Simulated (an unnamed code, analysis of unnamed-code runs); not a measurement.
# Migration in NaTaO3 (Cmcm): V_O hop (3.2 Å), charge 0, part 3 of 4

How high is the barrier when O changes place in NaTaO3 (Cmcm)? The case: V_O hop (3.2 Å), charge 0, in a cell of 40 host atoms with 1 O taken out.

unnamed code; plane-wave PAW DFT, PBEsol; nudged elastic band between two relaxed defect structures.

So far: The structure; Relaxation of the start point, charge 0; Relaxation of the end point, charge 0.

### 4. Nudged elastic band, charge 0

3 movable images are laid between the ends on straight lines. Each image feels the true force across the path and a spring force along it. The highest image is set to climb to the top of the path.

This step: plane-wave PAW DFT, PBEsol; nudged elastic band between two relaxed defect structures.

The input, q0.neb/input.yaml:

```yaml
crystal:
  lattice:
    - [7.73046221, 0.0, 0.0]
    - [0.0, 7.81271667, 0.0]
    - [0.0, 0.0, 7.81842712]
  atoms:
    - { symbol: Na, position: [0.00444015, 0.00477824, 0.24875933] }
    - { symbol: Na, position: [0.50718635, 0.50804664, 0.2552365] }
    - { symbol: Na, position: [-0.015598, 0.99032199, 0.75517122] }
    - { symbol: Na, position: [0.48989454, 0.4889717, 0.753987] }
    - { symbol: Na, position: [0.00575932, 0.51461034, 0.24977893] }
    - { symbol: Na, position: [0.50952529, 0.00920628, 0.24588034] }
    - { symbol: Na, position: [-0.00919598, 0.4896607, 0.75384618] }
    - { symbol: Na, position: [0.49575257, 0.99578727, 0.75401787] }
    - { symbol: Ta, position: [0.25881231, 0.75478889, 0.51160102] }
    - { symbol: Ta, position: [0.73979739, 0.24977991, 0.50121308] }
    - { symbol: Ta, position: [0.25171351, 0.74965013, 0.01181081] }
    - { symbol: Ta, position: [0.74880722, 0.25027362, 0.00315439] }
    - { symbol: Ta, position: [0.24013714, 0.24533413, 0.49200519] }
    - { symbol: Ta, position: [0.75589894, 0.74697285, 0.50095189] }
    - { symbol: Ta, position: [0.24828534, 0.25203416, -0.00627119] }
    - { symbol: Ta, position: [0.74951461, 0.74979999, 0.0009702] }
    - { symbol: O, position: [0.2043514, 0.27243942, 0.2506701] }
    - { symbol: O, position: [0.71128063, 0.77043457, 0.25177443] }
    - { symbol: O, position: [0.2862372, 0.24198919, 0.74693594] }
    - { symbol: O, position: [0.79156792, 0.72872616, 0.75196488] }
    - { symbol: O, position: [0.21805792, 0.77260302, 0.74947743] }
    - { symbol: O, position: [0.71684954, 0.28048428, 0.75137649] }
    - { symbol: O, position: [0.28433453, 0.72255982, 0.25292969] }
    - { symbol: O, position: [0.77982041, 0.21602063, 0.2512338] }
    - { symbol: O, position: [-0.00020225, 0.78401511, 0.03819322] }
    - { symbol: O, position: [0.4980038, 0.28266751, 0.03810267] }
    - { symbol: O, position: [0.00156114, 0.22034638, 0.53932938] }
    - { symbol: O, position: [0.50167061, 0.70758669, 0.54066055] }
    - { symbol: O, position: [-0.00167029, 0.2151833, 0.96378436] }
    - { symbol: O, position: [0.50009518, 0.71541052, 0.96456055] }
    - { symbol: O, position: [0.0048654, 0.77569903, 0.46705799] }
    - { symbol: O, position: [0.4980328, 0.28268252, 0.46288933] }
    - { symbol: O, position: [0.29663283, -0.00049328, 0.46993499] }
    - { symbol: O, position: [0.78510656, 0.49866151, 0.47289992] }
    - { symbol: O, position: [0.21344256, 0.50073138, -0.02150244] }
    - { symbol: O, position: [0.71518883, -0.00058989, -0.02593781] }
    - { symbol: O, position: [0.71908212, -0.00061465, 0.52853727] }
    - { symbol: O, position: [0.28334082, -0.00010239, 0.02066992] }
    - { symbol: O, position: [0.78317142, 0.49914915, 0.02869547] }
basis:
  ecutwfc: 420
  xc_grid: 2
hamiltonian:
  xc: pbesol
kpoints:
  mp_grid: { grid: [1, 1, 1], shift: [0.25, 0.25, 0.25] }
scf:
  occupations: { method: fixed }
  max_iter: 60
output:
  forces: true
neb:
  images: 3
  f_tol: 0.05
  climbing: true
  initial_path: linear
  max_iterations: 45
  order_check: false
  final_atoms:
    - { symbol: Na, position: [0.01590251, 0.00888195, 0.24711333] }
    - { symbol: Na, position: [0.50949122, 0.50952562, 0.24819289] }
[... 2 atom lines left out ...]
    - { symbol: Na, position: [0.00861821, 0.50885452, 0.2479952] }
[... 1 atom line left out ...]
    - { symbol: Na, position: [-0.00590496, 0.48478227, 0.75224795] }
[... 1 atom line left out ...]
    - { symbol: Ta, position: [0.26011157, 0.74879812, 0.5008165] }
    - { symbol: Ta, position: [0.74140113, 0.24448268, 0.4907301] }
[... 2 atom lines left out ...]
    - { symbol: Ta, position: [0.24417626, 0.25172129, 0.50133191] }
    - { symbol: Ta, position: [0.7596783, 0.75372829, 0.51003705] }
[... 2 atom lines left out ...]
    - { symbol: O, position: [0.20884139, 0.27055354, 0.25044585] }
[... 2 atom lines left out ...]
    - { symbol: O, position: [0.79529006, 0.72758483, 0.75177263] }
    - { symbol: O, position: [0.22016868, 0.78318417, 0.75104331] }
[... 5 atom lines left out ...]
    - { symbol: O, position: [-0.00453617, 0.22312888, 0.53552577] }
[... 3 atom lines left out ...]
    - { symbol: O, position: [-0.0015851, 0.77817887, 0.46308148] }
[... 2 atom lines left out ...]
    - { symbol: O, position: [1.21499475, 0.50017043, 0.52992584] }
[... 4 atom lines left out ...]
    - { symbol: O, position: [0.78679135, 0.49831385, 0.02314255] }
```

Started as:

```sh
$ dft run input.yaml --threads 4 --pin off --max-ram 7536MiB --backend cpu --events-out ev --progress --plain --runs-dir out
```

Numbers of over 12 decimals in the logs are rounded to 6 here.

Output:

```text
[...]
Warning: neb: disabling space-group detection — the band's intermediate images generally break the endpoint symmetry, so the full k-mesh is solved, and no spatial operation symmetrises the density, except that a semilocal band can use its path's symmetry [...]
[...]
parallel-image band execution: 3 concurrent image workers
NEB image 0
Crystal: 39 atoms, lattice volume = 472.201 Å³
Basis set: ecut = 420 eV, 9201 PW (Γ), exchange–correlation on 108×108×108 points (8 copies of the dense FFT grid, shifted against one another)
Bands: 196, of which v1, the nominal top of the filled ones, is band 157 counted from 1 (156 counted from 0)
Symmetry: 1 space group operations
k-points: 1
[...]
SCF iter   1: F=—  HF=-103201.958491 eV  |F-HF|=—  |Δ(HF+E_count)|=         —  Δρ=2.02e-2  dr2=2.49e0  ethr=1.77e-3  ⟨swp⟩=5.0  Hψ=634  notcnv=0  defer=33
[...]
SCF iter  10: F=-103201.361525 eV  HF=-103201.361525 eV  |F-HF|=4.40e-8  |Δ(HF+E_count)|=   1.09e-8  Δρ=3.77e-6  dr2=5.56e-8  ethr=3.18e-11  ⟨swp⟩=3.0  Hψ=667  notcnv=0
SCF 1 converged in 10 iterations: F = -103201.361525 eV  dr2 = 5.56e-8
[...]
NSCF: frozen V_eff on 1 k-points
NEB image 4
SCF iter   1: F=—  HF=-103201.959122 eV  |F-HF|=—  |Δ(HF+E_count)|=         —  Δρ=2.02e-2  dr2=2.49e0  ethr=1.77e-3  ⟨swp⟩=5.0  Hψ=636  notcnv=0  defer=33
[...]
SCF iter  10: F=-103201.361941 eV  HF=-103201.361941 eV  |F-HF|=4.40e-8  |Δ(HF+E_count)|=   9.74e-9  Δρ=3.80e-6  dr2=5.69e-8  ethr=3.18e-11  ⟨swp⟩=3.0  Hψ=667  notcnv=0
SCF 2 converged in 10 iterations: F = -103201.361941 eV  dr2 = 5.69e-8
[...]
NEB end point (image 0): max|allowed force component| = 1.849e-2 eV/Å (the criterion of neb.relax_end_points is 1.000e-2)
NEB end point (image 4): max|allowed force component| = 5.054e-3 eV/Å (the criterion of neb.relax_end_points is 1.000e-2)
NEB image 1
SCF iter   1: F=—  HF=-103199.710807 eV  |F-HF|=—  |Δ(HF+E_count)|=         —  Δρ=2.04e-2  dr2=2.44e0  ethr=1.77e-3  ⟨swp⟩=5.0  Hψ=632  notcnv=0  defer=33
[...]
SCF iter  11: F=-103199.141121 eV  HF=-103199.141121 eV  |F-HF|=3.32e-8  |Δ(HF+E_count)|=   8.32e-8  Δρ=3.81e-6  dr2=6.06e-8  ethr=3.18e-11  ⟨swp⟩=4.0  Hψ=579  notcnv=0
SCF 3 converged in 11 iterations: F = -103199.141121 eV  dr2 = 6.06e-8
NEB image 2
SCF iter   1: F=—  HF=-103196.119567 eV  |F-HF|=—  |Δ(HF+E_count)|=         —  Δρ=2.09e-2  dr2=2.45e0  ethr=1.77e-3  ⟨swp⟩=5.0  Hψ=637  notcnv=0  defer=36
[...]
SCF iter  12: F=-103195.558946 eV  HF=-103195.558946 eV  |F-HF|=1.09e-8  |Δ(HF+E_count)|=   6.88e-9  Δρ=1.64e-6  dr2=2.01e-8  ethr=3.18e-11  ⟨swp⟩=4.0  Hψ=549  notcnv=0
SCF 4 converged in 12 iterations: F = -103195.558946 eV  dr2 = 2.01e-8
NEB image 3
SCF iter   1: F=—  HF=-103199.704196 eV  |F-HF|=—  |Δ(HF+E_count)|=         —  Δρ=2.04e-2  dr2=2.44e0  ethr=1.77e-3  ⟨swp⟩=5.0  Hψ=634  notcnv=0  defer=33
[...]
SCF iter  11: F=-103199.135222 eV  HF=-103199.135222 eV  |F-HF|=3.43e-8  |Δ(HF+E_count)|=   8.37e-8  Δρ=3.83e-6  dr2=6.16e-8  ethr=3.18e-11  ⟨swp⟩=4.0  Hψ=579  notcnv=0
SCF 5 converged in 11 iterations: F = -103199.135222 eV  dr2 = 6.16e-8
NEB iter   1: max|band force component| = 3.057e0 eV/Å  barrier→ = 5.8026 eV  barrier← = 5.8030 eV  Δτ_max = 0.1985 Å  (54 SCF iters)
NEB image 1
[...]
iter 1 solved again at ethr=9.04e-5 eV; its pass at ethr=3.10e-3 eV (dr2=2.84e-1 eV) is discarded
[...]
SCF iter  10: F=-103200.006304 eV  HF=-103200.006304 eV  |F-HF|=3.25e-9  |Δ(HF+E_count)|=   4.48e-8  Δρ=2.47e-6  dr2=3.02e-8  ethr=3.18e-11  ⟨swp⟩=4.0  Hψ=582  notcnv=0
SCF 6 converged in 10 iterations: F = -103200.006304 eV  dr2 = 3.02e-8
NEB image 2
[...]
SCF iter  10: F=-103197.197400 eV  HF=-103197.197400 eV  |F-HF|=9.60e-9  |Δ(HF+E_count)|=   1.71e-7  Δρ=2.92e-6  dr2=5.47e-8  ethr=3.18e-11  ⟨swp⟩=4.0  Hψ=577  notcnv=0
SCF 7 converged in 10 iterations: F = -103197.197400 eV  dr2 = 5.47e-8
NEB image 3
[...]
SCF iter  10: F=-103200.008122 eV  HF=-103200.008122 eV  |F-HF|=3.07e-9  |Δ(HF+E_count)|=   4.42e-8  Δρ=2.48e-6  dr2=2.98e-8  ethr=3.18e-11  ⟨swp⟩=4.0  Hψ=582  notcnv=0
SCF 8 converged in 10 iterations: F = -103200.008122 eV  dr2 = 2.98e-8
NEB iter   2: max|band force component| = 1.714e0 eV/Å  barrier→ = 4.1641 eV  barrier← = 4.1645 eV  Δτ_max = 0.1971 Å  (30 SCF iters)
NEB image 1
[...]
SCF iter  10: F=-103200.178620 eV  HF=-103200.178620 eV  |F-HF|=2.04e-9  |Δ(HF+E_count)|=   9.53e-9  Δρ=1.79e-6  dr2=1.32e-8  ethr=3.18e-11  ⟨swp⟩=4.0  Hψ=520  notcnv=0
SCF 9 converged in 10 iterations: F = -103200.178620 eV  dr2 = 1.32e-8
NEB image 2
[...]
SCF iter  10: F=-103197.817858 eV  HF=-103197.817858 eV  |F-HF|=1.12e-8  |Δ(HF+E_count)|=   1.04e-7  Δρ=2.49e-6  dr2=2.96e-8  ethr=3.18e-11  ⟨swp⟩=4.0  Hψ=572  notcnv=0
SCF 10 converged in 10 iterations: F = -103197.817858 eV  dr2 = 2.96e-8
NEB image 3
[...]
SCF iter  10: F=-103200.188591 eV  HF=-103200.188591 eV  |F-HF|=1.99e-9  |Δ(HF+E_count)|=   9.30e-9  Δρ=1.80e-6  dr2=1.32e-8  ethr=3.18e-11  ⟨swp⟩=4.0  Hψ=520  notcnv=0
SCF 11 converged in 10 iterations: F = -103200.188591 eV  dr2 = 1.32e-8
NEB iter   3: max|band force component| = 5.456e-1 eV/Å  barrier→ = 3.5437 eV  barrier← = 3.5441 eV  Δτ_max = 0.0648 Å  (30 SCF iters)
[... from here on, the SCF cycles and remarks between the steps are left out ...]
NEB iter   4: max|band force component| = 3.899e-1 eV/Å  barrier→ = 3.4385 eV  barrier← = 3.4390 eV  CI = image 2  Δτ_max = 0.1213 Å  (27 SCF iters)
NEB iter   5: max|band force component| = 5.172e-1 eV/Å  barrier→ = 3.3580 eV  barrier← = 3.3584 eV  CI = image 2  Δτ_max = 0.0614 Å  (29 SCF iters)
NEB iter   6: max|band force component| = 3.384e-1 eV/Å  barrier→ = 3.2944 eV  barrier← = 3.2948 eV  CI = image 2  Δτ_max = 0.0613 Å  (25 SCF iters)
NEB iter   7: max|band force component| = 3.301e-1 eV/Å  barrier→ = 3.2486 eV  barrier← = 3.2491 eV  CI = image 2  Δτ_max = 0.0309 Å  (27 SCF iters)
NEB iter   8: max|band force component| = 2.061e-1 eV/Å  barrier→ = 3.2324 eV  barrier← = 3.2329 eV  CI = image 2  Δτ_max = 0.0309 Å  (25 SCF iters)
NEB iter   9: max|band force component| = 1.426e-1 eV/Å  barrier→ = 3.2244 eV  barrier← = 3.2248 eV  CI = image 2  Δτ_max = 0.0267 Å  (25 SCF iters)
NEB iter  10: max|band force component| = 1.272e-1 eV/Å  barrier→ = 3.2185 eV  barrier← = 3.2189 eV  CI = image 2  Δτ_max = 0.0133 Å  (24 SCF iters)
NEB iter  11: max|band force component| = 7.439e-2 eV/Å  barrier→ = 3.2154 eV  barrier← = 3.2158 eV  CI = image 2  Δτ_max = 0.0133 Å  (22 SCF iters)
NEB iter  12: max|band force component| = 7.080e-2 eV/Å  barrier→ = 3.2129 eV  barrier← = 3.2133 eV  CI = image 2  Δτ_max = 0.0133 Å  (21 SCF iters)
NEB iter  13: max|band force component| = 5.572e-2 eV/Å  barrier→ = 3.2105 eV  barrier← = 3.2109 eV  CI = image 2  Δτ_max = 0.0133 Å  (21 SCF iters)
NEB iter  14: max|band force component| = 3.938e-2 eV/Å  barrier→ = 3.2085 eV  barrier← = 3.2089 eV  CI = image 2  Δτ_max = 0.0133 Å  (21 SCF iters)
NEB iter  15: max|band force component| = 3.330e-2 eV/Å  barrier→ = 3.2066 eV  barrier← = 3.2070 eV  CI = image 2  Δτ_max = 0.0133 Å  (7 SCF iters)
NEB iter  16: max|band force component| = 3.595e-2 eV/Å  barrier→ = 3.2050 eV  barrier← = 3.2054 eV  CI = image 2  Δτ_max = 0.0133 Å  (8 SCF iters)
NEB iter  17: max|band force component| = 5.232e-2 eV/Å  barrier→ = 3.2038 eV  barrier← = 3.2042 eV  CI = image 2  Δτ_max = 0.0134 Å  (7 SCF iters)
NEB iter  18: max|band force component| = 6.045e-2 eV/Å  barrier→ = 3.2031 eV  barrier← = 3.2035 eV  CI = image 2  Δτ_max = 0.0067 Å  (24 SCF iters)
NEB iter  19: max|band force component| = 6.545e-2 eV/Å  barrier→ = 3.2028 eV  barrier← = 3.2032 eV  CI = image 2  Δτ_max = 0.0067 Å  (21 SCF iters)
NEB iter  20: max|band force component| = 7.767e-2 eV/Å  barrier→ = 3.2027 eV  barrier← = 3.2031 eV  CI = image 2  Δτ_max = 0.0133 Å  (20 SCF iters)
NEB iter  21: max|band force component| = 7.275e-2 eV/Å  barrier→ = 3.2027 eV  barrier← = 3.2031 eV  CI = image 2  Δτ_max = 0.0133 Å  (20 SCF iters)
NEB image 1
[...]
SCF iter   7: F=-103200.736364 eV  HF=-103200.736364 eV  |F-HF|=5.27e-9  |Δ(HF+E_count)|=   1.65e-8  Δρ=2.62e-6  dr2=3.15e-8  ethr=3.18e-11  ⟨swp⟩=4.0  Hψ=570  notcnv=0
SCF 60 converged in 7 iterations: F = -103200.736364 eV  dr2 = 3.15e-8
NEB image 2
[...]
SCF iter   5: F=-103198.158901 eV  HF=-103198.158901 eV  |F-HF|=2.67e-8  |Δ(HF+E_count)|=   4.25e-9  Δρ=2.98e-6  dr2=4.95e-8  ethr=3.18e-11  ⟨swp⟩=4.0  Hψ=584  notcnv=0
SCF 61 converged in 5 iterations: F = -103198.158901 eV  dr2 = 4.95e-8
NEB image 3
[...]
SCF iter   7: F=-103200.723194 eV  HF=-103200.723194 eV  |F-HF|=4.25e-9  |Δ(HF+E_count)|=   1.24e-8  Δρ=2.70e-6  dr2=3.36e-8  ethr=3.18e-11  ⟨swp⟩=4.0  Hψ=570  notcnv=0
SCF 62 converged in 7 iterations: F = -103200.723194 eV  dr2 = 3.36e-8
NEB image 1
[...]
NEB image 3
[...]
NEB image 2
[...]
the band table was solved once a step of the walk had ended and its energy, with any forces and stress, was formed, with the checks that follow a solve (855 applications of the Hamiltonian). They found nothing against the state; [...]
NEB iter  22: max|band force component| = 4.655e-2 eV/Å  barrier→ = 3.2026 eV  barrier← = 3.2030 eV  CI = image 2  Δτ_max = 0.0000 Å  (19 SCF iters)
SCF converged after 5 iterations
Free energy (F): -103198.158901 eV
[...]
Internal energy: -103198.158901 eV  (E = F + TS)
E sigma→0 (E₀):  -103198.158901 eV
Fermi energy:    10.411434 eV
[...]
--- Forces (eV/Å), atoms counted from 1 ---
  atom   1  Na     0.00043260     0.00058838     0.00007296
  atom   2  Na    -0.00052284    -0.00039298     0.00067113
  [... 2 atoms left out ...]
  atom   5  Na     0.00077527    -0.00034241    -0.00017329
  [... 1 atom left out ...]
  atom   7  Na    -0.00024341     0.00017874     0.00042889
  [... 1 atom left out ...]
  atom   9  Ta     0.00483278    -0.00008405     0.00255248
  atom  10  Ta    -0.00425161     0.00105030    -0.00558500
  [... 2 atoms left out ...]
  atom  13  Ta    -0.00703587    -0.00052710    -0.00937440
  atom  14  Ta     0.00429554    -0.00041585    -0.00187938
  [... 2 atoms left out ...]
  atom  17  O      0.00173917     0.00057962     0.00027698
  [... 9 atoms left out ...]
  atom  27  O      0.00356347     0.00085299     0.00229542
  [... 3 atoms left out ...]
  atom  31  O     -0.00276154    -0.00107430     0.00133557
  [... 2 atoms left out ...]
  atom  34  O      0.00025928     0.00118748     0.00891499
  [... 5 atoms left out ...]
  max |Σ_I F_I| component: 6.13e-5 eV/Å
--- Band table (eV) ---
[...]
this run last wrote the band of iteration 22 to <dir>; this run last wrote the band within `neb.f_tol` of iteration 16 to <dir>
--- NEB band (5 images, 22 band iterations, 507 SCF iterations) ---
  forward barrier  = 3.202624 eV
  backward barrier = 3.203039 eV
  climbing image's point = of an order that was not read
  energies are F+E_penalty+E_count in eV, relative to image 0
  image     s (Å)  Δ vs image 0  max|band force component| (eV/Å)
      0    0.0000      0.000000                                 —
      1    1.3682      0.625161                          4.655e-2
  *   2    2.7300      3.202624                          9.365e-3
      3    4.0973      0.638331                          4.155e-2
      4    5.4702     -0.000415                                 —
  climbing-image geometry (image 2):
  cell:  # Å, volume = 472.2010 Å³
    - [7.73046221, 0.0, 0.0]
    - [0.0, 7.81271667, 0.0]
    - [0.0, 0.0, 7.81842712]
  atoms:
    - { symbol: Na, position: [-0.003686, 0.015053, 0.246992] }
    - { symbol: Na, position: [0.498812, 0.509184, 0.261367] }
    - { symbol: Na, position: [0.003873, 0.983479, 0.755792] }
    - { symbol: Na, position: [0.501002, 0.489461, 0.740882] }
    - { symbol: Na, position: [-0.010116, 0.492979, 0.217143] }
    - { symbol: Na, position: [0.487306, 0.019946, 0.246000] }
    - { symbol: Na, position: [0.010632, 0.507307, 0.785125] }
    - { symbol: Na, position: [0.512123, 0.980222, 0.756455] }
    - { symbol: Ta, position: [0.277870, 0.787961, 0.506593] }
    - { symbol: Ta, position: [0.722343, 0.211053, 0.495697] }
    - { symbol: Ta, position: [0.254469, 0.755329, 0.006575] }
    - { symbol: Ta, position: [0.745908, 0.243919, -0.004234] }
    - { symbol: Ta, position: [0.196283, 0.284402, 0.500265] }
    - { symbol: Ta, position: [0.802573, 0.714765, 0.502113] }
    - { symbol: Ta, position: [0.247883, 0.257520, -0.003883] }
    - { symbol: Ta, position: [0.752095, 0.741723, 0.006187] }
    - { symbol: O, position: [0.205152, 0.263746, 0.254795] }
    - { symbol: O, position: [0.747279, 0.704712, 0.253352] }
    - { symbol: O, position: [0.252448, 0.294157, 0.748883] }
    - { symbol: O, position: [0.794987, 0.735399, 0.747598] }
    - { symbol: O, position: [0.232480, 0.755154, 0.750113] }
    - { symbol: O, position: [0.707867, 0.235818, 0.750036] }
    - { symbol: O, position: [0.292668, 0.763200, 0.252200] }
    - { symbol: O, position: [0.767623, 0.243892, 0.252160] }
    - { symbol: O, position: [0.003938, 0.791636, 0.025589] }
    - { symbol: O, position: [0.494861, 0.289593, 0.030618] }
    - { symbol: O, position: [-0.020671, 0.177398, 0.535029] }
    - { symbol: O, position: [0.510661, 0.699822, 0.524218] }
    - { symbol: O, position: [-0.003786, 0.207088, 0.976919] }
    - { symbol: O, position: [0.505251, 0.709225, 0.971398] }
    - { symbol: O, position: [0.020894, 0.819436, 0.467128] }
    - { symbol: O, position: [0.489598, 0.299082, 0.478302] }
    - { symbol: O, position: [0.298158, 0.026438, 0.512929] }
    - { symbol: O, position: [0.999113, 0.498233, 0.501155] }
    - { symbol: O, position: [0.210339, 0.508662, 0.012880] }
    - { symbol: O, position: [0.708709, -0.010025, 0.008685] }
    - { symbol: O, position: [0.701745, -0.027510, 0.489087] }
    - { symbol: O, position: [0.291341, 0.009028, -0.006392] }
    - { symbol: O, position: [0.789889, 0.490386, -0.010614] }
```

The job ended after 4.2 min (4 threads of Arm Neoverse V2, shared host; peak memory 1.8 GiB; 12 min of CPU time).

The path, image by image:

| image | path (Å) | energy (eV) | O34: x, y, z (Å) |
| --- | --- | --- | --- |
| 0 | 0.000 | 0.0000 | 6.069, 3.896, 3.697 |
| 1 | 1.368 | 0.6252 | 6.567, 3.847, 3.953 |
| 2 | 2.730 | 3.2026 | 7.724, 3.893, 3.918 |
| 3 | 4.097 | 0.6383 | 8.887, 3.954, 3.883 |
| 4 | 5.470 | -0.0004 | 9.392, 3.908, 4.143 |

Read from the output:

```
free energy      : -103198.1589 eV
barrier forward  : 3.203 eV
barrier backward : 3.203 eV
end less start   : -4.15e-4 eV
hop length       : 3.353 Å
```

Track of the atom that was set to move:

```
image  x (Å)  y (Å)  z (Å)  nearest neighbour  distance (Å)
    0  6.069  3.896  3.697                 Ta         1.965
    1  6.567  3.847  3.953                 Ta         1.935
    2  7.724  3.893  3.918                 Na         2.222
    3  8.887  3.954  3.883                 Ta         1.933
    4  9.392  3.908  4.143                 Ta         1.967
```

The band met its tolerance of 0.05 eV/Å after 22 iterations, with image 2 on top (the start counts as 0). O34, which moves farthest between the ends, has 2 Ta at 1.97 to 1.99 Å nearest at the start and 2 Na at 2.22 Å, 2 Ta at 2.26 Å and 2 O at 2.53 Å at the top.

(Part 3 of 4 ends here.)

[Logs are printed without paths, hosts, clocks, repeated set-up lines and the standing remarks that a program may print on its own settings, such as how far it seeks lower states.]

[Hosts, paths, dates, database ids (printed as entryN), source tags and the programs' standing remarks are cut or masked in the printed files.]
